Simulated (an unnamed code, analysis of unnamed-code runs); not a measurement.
# Migration in NbInO4 (P2/c): V_O hop (2.8 Å), charge +2, part 2 of 2

Wanted: path and barrier of a jump of O in NbInO4 (P2/c) at charge +2. The case: V_O hop (2.8 Å), in a cell of 96 host atoms with 1 O taken out.

unnamed code; plane-wave PAW DFT, PBEsol; nudged elastic band between two relaxed defect structures at fixed charge in a uniform background.

So far: The structure; Relaxation of the start point, charge +2; Relaxation of the end point, charge +2.

### 4. Nudged elastic band, charge +2

3 movable images are laid between the ends on a pair-potential path, which keeps atoms from colliding in the first guess. Each image feels the true force across the path and a spring force along it. The highest image is set to climb to the top of the path.

This step: plane-wave PAW DFT, PBEsol; nudged elastic band between two relaxed defect structures at fixed charge in a uniform background.

qp2_c96k1s.neb/input.yaml reads:

```yaml
crystal:
  lattice:
    - [9.69780224, 0.0, -0.01192248]
    - [0.0, 11.59353933, 0.0]
    - [-0.16742999, 0.0, 10.28562058]
  atoms:
    - { symbol: Nb, position: [-0.00130651, 0.41235614, 0.37547926] }
    - { symbol: Nb, position: [0.00251575, 0.0871458, 0.12637539] }
    - { symbol: In, position: [0.25161299, 0.161172, 0.37627548] }
    - { symbol: In, position: [0.24939244, 0.34143703, 0.12620475] }
    - { symbol: O, position: [0.13136431, 0.19115891, 0.20157196] }
    - { symbol: O, position: [0.37244591, 0.19334933, 0.05335473] }
    - { symbol: O, position: [0.37077019, 0.31706238, 0.3052039] }
    - { symbol: O, position: [0.13287968, 0.3122552, 0.45384397] }
    - { symbol: O, position: [0.10703721, 0.45010345, 0.220033] }
    - { symbol: O, position: [0.39364003, 0.45000528, 0.03026792] }
    - { symbol: O, position: [0.39350809, 0.05204109, 0.2825303] }
    - { symbol: O, position: [0.10771715, 0.05142039, 0.46954378] }
    - { symbol: Nb, position: [-0.00124474, 0.41147971, 0.87660782] }
    - { symbol: Nb, position: [-0.00324918, 0.08418163, 0.6244671] }
    - { symbol: In, position: [0.25214367, 0.15553911, 0.88237532] }
    - { symbol: In, position: [0.23024466, 0.32459893, 0.63675037] }
    - { symbol: O, position: [0.12479607, 0.18225601, 0.71129858] }
    - { symbol: O, position: [0.36966385, 0.19723744, 0.55228396] }
    - { symbol: O, position: [0.36723603, 0.30941019, 0.79892696] }
    - { symbol: O, position: [0.13016321, 0.31035644, 0.95083383] }
    - { symbol: O, position: [0.10642447, 0.45012596, 0.71908424] }
    - { symbol: O, position: [0.39292974, 0.05091513, 0.78175881] }
    - { symbol: O, position: [0.10896306, 0.04767971, 0.97117344] }
    - { symbol: Nb, position: [0.00253608, 0.91131203, 0.37428998] }
    - { symbol: Nb, position: [0.00209671, 0.58872606, 0.12713926] }
    - { symbol: In, position: [0.25170682, 0.65992411, 0.37292162] }
    - { symbol: In, position: [0.25042733, 0.84270569, 0.12428175] }
    - { symbol: O, position: [0.1324861, 0.69086269, 0.2004409] }
    - { symbol: O, position: [0.36981117, 0.69436259, 0.04519118] }
    - { symbol: O, position: [0.37130636, 0.80968012, 0.29907072] }
    - { symbol: O, position: [0.13090199, 0.80902778, 0.45025978] }
    - { symbol: O, position: [0.10876524, 0.9495002, 0.21936097] }
    - { symbol: O, position: [0.39261593, 0.95126766, 0.0305049] }
    - { symbol: O, position: [0.39867731, 0.54916258, 0.27670349] }
    - { symbol: O, position: [0.11107009, 0.55008696, 0.47080939] }
    - { symbol: Nb, position: [0.00051046, 0.91041331, 0.87586895] }
    - { symbol: Nb, position: [-0.00056782, 0.5887049, 0.62388221] }
    - { symbol: In, position: [0.24540153, 0.66064389, 0.87245876] }
    - { symbol: In, position: [0.2497503, 0.8405922, 0.62474958] }
    - { symbol: O, position: [0.12709528, 0.69188258, 0.69859143] }
    - { symbol: O, position: [0.36847326, 0.68315398, 0.54956857] }
    - { symbol: O, position: [0.37296356, 0.80751617, 0.79699442] }
    - { symbol: O, position: [0.13028673, 0.80834555, 0.95099161] }
    - { symbol: O, position: [0.10590651, 0.9467165, 0.71910553] }
    - { symbol: O, position: [0.39164718, 0.95054154, 0.53158645] }
    - { symbol: O, position: [0.38651865, 0.54948391, 0.77548845] }
    - { symbol: O, position: [0.10651047, 0.55176847, 0.96961569] }
    - { symbol: Nb, position: [0.52047635, 0.41218601, 0.34919308] }
    - { symbol: Nb, position: [0.50156517, 0.08862713, 0.12643777] }
    - { symbol: In, position: [0.75111946, 0.15766456, 0.37614796] }
    - { symbol: In, position: [0.76157893, 0.33080707, 0.11814916] }
    - { symbol: O, position: [0.62992779, 0.19347027, 0.20247357] }
    - { symbol: O, position: [0.87305362, 0.1867517, 0.04405427] }
    - { symbol: O, position: [0.87309949, 0.30780552, 0.29959192] }
    - { symbol: O, position: [0.63064196, 0.3122986, 0.44909979] }
    - { symbol: O, position: [0.62045531, 0.44640853, 0.20416447] }
    - { symbol: O, position: [0.89268795, 0.45082466, 0.03136335] }
    - { symbol: O, position: [0.89370186, 0.05057603, 0.28071968] }
    - { symbol: O, position: [0.60660176, 0.05114978, 0.47060575] }
    - { symbol: Nb, position: [0.4987574, 0.40954638, 0.87486515] }
    - { symbol: Nb, position: [0.49839909, 0.08940053, 0.62613264] }
    - { symbol: In, position: [0.74961187, 0.15595902, 0.87149283] }
    - { symbol: In, position: [0.74945209, 0.34003855, 0.6255593] }
    - { symbol: O, position: [0.6285832, 0.19167021, 0.69960102] }
    - { symbol: O, position: [0.87031702, 0.19037193, 0.55053422] }
    - { symbol: O, position: [0.86891124, 0.31017341, 0.79993767] }
    - { symbol: O, position: [0.63002098, 0.30984328, 0.94666703] }
    - { symbol: O, position: [0.59699783, 0.44906, 0.71041696] }
    - { symbol: O, position: [0.89098719, 0.44929637, 0.53018709] }
    - { symbol: O, position: [0.88951886, 0.04614531, 0.77975032] }
    - { symbol: O, position: [0.60740907, 0.05134711, 0.97037511] }
    - { symbol: Nb, position: [0.49956277, 0.9117776, 0.37638014] }
    - { symbol: Nb, position: [0.49785639, 0.59339274, 0.11615294] }
    - { symbol: In, position: [0.74880336, 0.66218383, 0.37515542] }
    - { symbol: In, position: [0.75103133, 0.84292392, 0.12700843] }
    - { symbol: O, position: [0.62942931, 0.68718822, 0.20152766] }
    - { symbol: O, position: [0.87135621, 0.69166484, 0.05528879] }
    - { symbol: O, position: [0.87001268, 0.81039865, 0.30117893] }
    - { symbol: O, position: [0.6265593, 0.80634299, 0.45419836] }
    - { symbol: O, position: [0.60763165, 0.95008558, 0.22136779] }
    - { symbol: O, position: [0.89422598, 0.94870722, 0.03207704] }
    - { symbol: O, position: [0.89275767, 0.55135831, 0.2849011] }
    - { symbol: O, position: [0.57814942, 0.53948507, 0.47309698] }
    - { symbol: Nb, position: [0.50073995, 0.91076086, 0.87563284] }
    - { symbol: Nb, position: [0.50645584, 0.59903054, 0.63820429] }
    - { symbol: In, position: [0.75778217, 0.66143643, 0.88069744] }
    - { symbol: In, position: [0.75203666, 0.84458289, 0.62595869] }
    - { symbol: O, position: [0.63257045, 0.69847701, 0.70789382] }
    - { symbol: O, position: [0.8641792, 0.68765916, 0.54964469] }
    - { symbol: O, position: [0.87074429, 0.80808563, 0.79995653] }
    - { symbol: O, position: [0.63003857, 0.81005519, 0.95390062] }
    - { symbol: O, position: [0.60731661, 0.95124129, 0.72023891] }
    - { symbol: O, position: [0.89291286, 0.94899404, 0.52999412] }
    - { symbol: O, position: [0.89266645, 0.55049511, 0.78094451] }
    - { symbol: O, position: [0.60339888, 0.55379402, 0.96065803] }
total_charge: 2
basis:
  ecutwfc: 420
  xc_grid: 2
hamiltonian:
  xc: pbesol
kpoints:
  mp_grid: { grid: [1, 1, 1], shift: [0.25, 0.25, 0.25] }
scf:
  occupations: { method: fixed }
  max_iter: 120
output:
  forces: true
neb:
  images: 3
  f_tol: 0.04
  climbing: true
  initial_path: idpp
  max_iterations: 45
  order_check: false
  final_atoms:
    - { symbol: Nb, position: [0.002403, 0.41136711, 0.3741928] }
    - { symbol: Nb, position: [-0.00134026, 0.08722975, 0.12439272] }
[... 13 atom lines left out ...]
    - { symbol: In, position: [0.25162205, 0.34008737, 0.62520428] }
[... 1 atom line left out ...]
    - { symbol: O, position: [0.37258062, 0.19167922, 0.55117682] }
    - { symbol: O, position: [0.370459, 0.31226855, 0.80167709] }
[... 21 atom lines left out ...]
    - { symbol: O, position: [0.36853587, 0.6985489, 0.54279127] }
[... 4 atom lines left out ...]
    - { symbol: O, position: [0.42324183, 0.53946284, 0.77756489] }
[... 1 atom line left out ...]
    - { symbol: Nb, position: [0.50228722, 0.40954019, 0.3758573] }
[... 6 atom lines left out ...]
    - { symbol: O, position: [0.63397673, 0.30952397, 0.45177884] }
[... 4 atom lines left out ...]
    - { symbol: Nb, position: [0.48081986, 0.41213704, 0.90149816] }
[... 2 atom lines left out ...]
    - { symbol: In, position: [0.770916, 0.32448876, 0.61402727] }
[... 4 atom lines left out ...]
    - { symbol: O, position: [0.40397478, 0.4491199, 0.54016356] }
[... 14 atom lines left out ...]
    - { symbol: O, position: [0.61454113, 0.54962497, 0.47523064] }
[... 1 atom line left out ...]
    - { symbol: Nb, position: [0.49473382, 0.59913584, 0.61251941] }
[... 9 atom lines left out ...]
    - { symbol: O, position: [0.60246442, 0.54926237, 0.97417586] }
```

On the command line:

```sh
dft run input.yaml --threads 32 --pin off --max-ram 84787MiB --backend cuda --events-out ev --progress --plain --runs-dir out --max-vram 78GiB
```

The job ended after 15 s (1 × NVIDIA GB200 with 32 threads of Arm Neoverse V2, shared host; peak memory 2.3 GiB).

Images along the path:

```csv
image,path (Å),energy (eV),"O68: x, y, z (Å)"
0,0.000,0.0000,"5.671, 5.206, 7.300"
1,0.785,0.5000,"5.206, 4.979, 6.926"
2,1.569,1.3200,"4.715, 4.919, 6.460"
3,2.359,0.5080,"4.278, 4.981, 5.945"
4,3.149,-0.0030,"3.827, 5.207, 5.551"
```

Numbers from this step:

```
free energy      : -195742.9549 eV
barrier forward  : 1.320 eV
barrier backward : 1.323 eV
end less start   : -0.002757 eV
hop length       : 2.541 Å
```

Track of the atom that was set to move:

```csv
image,x (Å),y (Å),z (Å),nearest neighbour,distance (Å)
0,5.671,5.206,7.3,Nb,2.009
1,5.206,4.979,6.926,Nb,2.008
2,4.715,4.919,6.46,Nb,1.946
3,4.278,4.981,5.945,Nb,2.003
4,3.827,5.207,5.551,Nb,2.008
```

The band met its tolerance of 0.04 eV/Å after 7 iterations, with image 2 on top (the start counts as 0). O68, which moves farthest between the ends, has 2 Nb at 2.01 to 2.08 Å and 1 In at 2.14 Å nearest at the start and 1 Nb at 1.95 Å at the top.

### 5. Single point at the top of the path, PBEsol

A single point at the top of the band gives the levels near the gap and the populations there.

This step: plane-wave PAW DFT, PBEsol; single point of a defect supercell on a structure of the PBEsol path.

qp2_c96k1s.top.probe/input.yaml reads:

```yaml
crystal:
  lattice:
    - [9.69780224, 0.0, -0.01192248]
    - [0.0, 11.59353933, 0.0]
    - [-0.16742999, 0.0, 10.28562058]
  atoms:
    - { symbol: Nb, position: [3.08e-06, 0.41045209, 0.37666141] }
    - { symbol: Nb, position: [0.00058967, 0.08786276, 0.12581572] }
[... 13 atom lines left out ...]
    - { symbol: In, position: [0.25444905, 0.33377876, 0.63308995] }
[... 2 atom lines left out ...]
    - { symbol: O, position: [0.36117539, 0.30713314, 0.81309561] }
[... 21 atom lines left out ...]
    - { symbol: O, position: [0.36308967, 0.67994969, 0.54693201] }
[... 4 atom lines left out ...]
    - { symbol: O, position: [0.39991402, 0.55630507, 0.79153941] }
[... 1 atom line left out ...]
    - { symbol: Nb, position: [0.5215291, 0.41550155, 0.36045953] }
[... 6 atom lines left out ...]
    - { symbol: O, position: [0.63911555, 0.30866072, 0.44000888] }
[... 4 atom lines left out ...]
    - { symbol: Nb, position: [0.47964347, 0.41564434, 0.88719307] }
[... 2 atom lines left out ...]
    - { symbol: In, position: [0.75049677, 0.33220534, 0.61742762] }
[... 4 atom lines left out ...]
    - { symbol: O, position: [0.49706467, 0.42426778, 0.62867811] }
[... 14 atom lines left out ...]
    - { symbol: O, position: [0.59964991, 0.55339733, 0.46157387] }
[... 1 atom line left out ...]
    - { symbol: Nb, position: [0.49960067, 0.59213204, 0.62609239] }
[... 2 atom lines left out ...]
    - { symbol: O, position: [0.63755184, 0.67947302, 0.70384653] }
[... 6 atom lines left out ...]
    - { symbol: O, position: [0.60316656, 0.55247146, 0.9682361] }
total_charge: 2
basis:
  ecutwfc: 420
  xc_grid: 2
hamiltonian:
  xc: pbesol
kpoints:
  mp_grid: { grid: [1, 1, 1], shift: [0.25, 0.25, 0.25] }
scf:
  occupations: { method: fixed }
  max_iter: 120
output:
  forces: true
  eigenvalues: true
  eigenstates: { localisation: true }
  populations: true
  write_density: true
  write_potential: true
  volumetric_format: npy
  elf: true
checkpoint:
  write: "../qp2_c96k1s.top.probe.run"
  compress: false
  write_wavefunctions: false
  write_every: 100000
```

The job ended after 2.6 s (1 × NVIDIA GB200 with 32 threads; peak memory 1.5 GiB; 12 s of CPU time).

Read from the output:

* free energy: -195742.9549 eV

From eigenstates.tsv, first k-point; energies on the run's zero. The participation number counts the atoms that a state is spread over, of 95; bands count from 0.

```csv
spin,band,energy (eV),occupation,participation,largest share on,share
both,390,8.545,2.00,40.4,O12,0.06
both,391,8.558,2.00,44.1,O71,0.06
both,392,8.575,2.00,34.9,O71,0.07
both,393,8.598,2.00,41.6,O44,0.06
both,394,8.615,2.00,39.0,O35,0.07
both,395,8.803,2.00,6.9,O68,0.33
both,396,11.538,0.00,18.8,Nb60,0.12
both,397,11.925,0.00,13.6,Nb60,0.18
both,398,12.097,0.00,34.6,Nb48,0.08
both,399,12.156,0.00,37.4,Nb25,0.07
both,400,12.215,0.00,46.1,Nb48,0.06
```

Under PBEsol at one point at (¼, ¼, ¼), the highest filled state is spread over 7 of 95 atoms, and the lowest empty one, 2.73 eV above it, is spread over 19 of 95 atoms.

The distance between the highest filled and the lowest empty level goes from 3.07 eV at the start to 2.73 eV at the top.

### 6. Summary of results

| Item | Value |
| --- | --- |
| barrier forward | 1.32 eV |
| barrier backward | 1.32 eV |
| end less start | 0.00 eV |
| hop length | 2.54 Å |
| band iterations, as the log counts them | 7 |

In words: The top of the band lies 1.32 eV above the start and 1.32 eV above the end, which are alike in energy and neighbours. With an assumed prefactor of 1e13 per second it gives one hop a second along this one path at about 510 K; whether such hops link up through the crystal wasn't checked. The order of the top as a saddle was not checked for all atoms, so a bent path could be lower. No image-charge correction is applied; it largely cancels along a path if the charge stays localised alike. Limits: one k-point off the zone centre stands for the whole zone; spin–orbit coupling, which can matter with heavy atoms, is left out.

[Logs are printed without paths, hosts, clocks, repeated set-up lines and the standing remarks that a program may print on its own settings, such as how far it seeks lower states.]

[Hosts, paths, dates, database ids (printed as entryN), source tags and the programs' standing remarks are cut or masked in the printed files.]
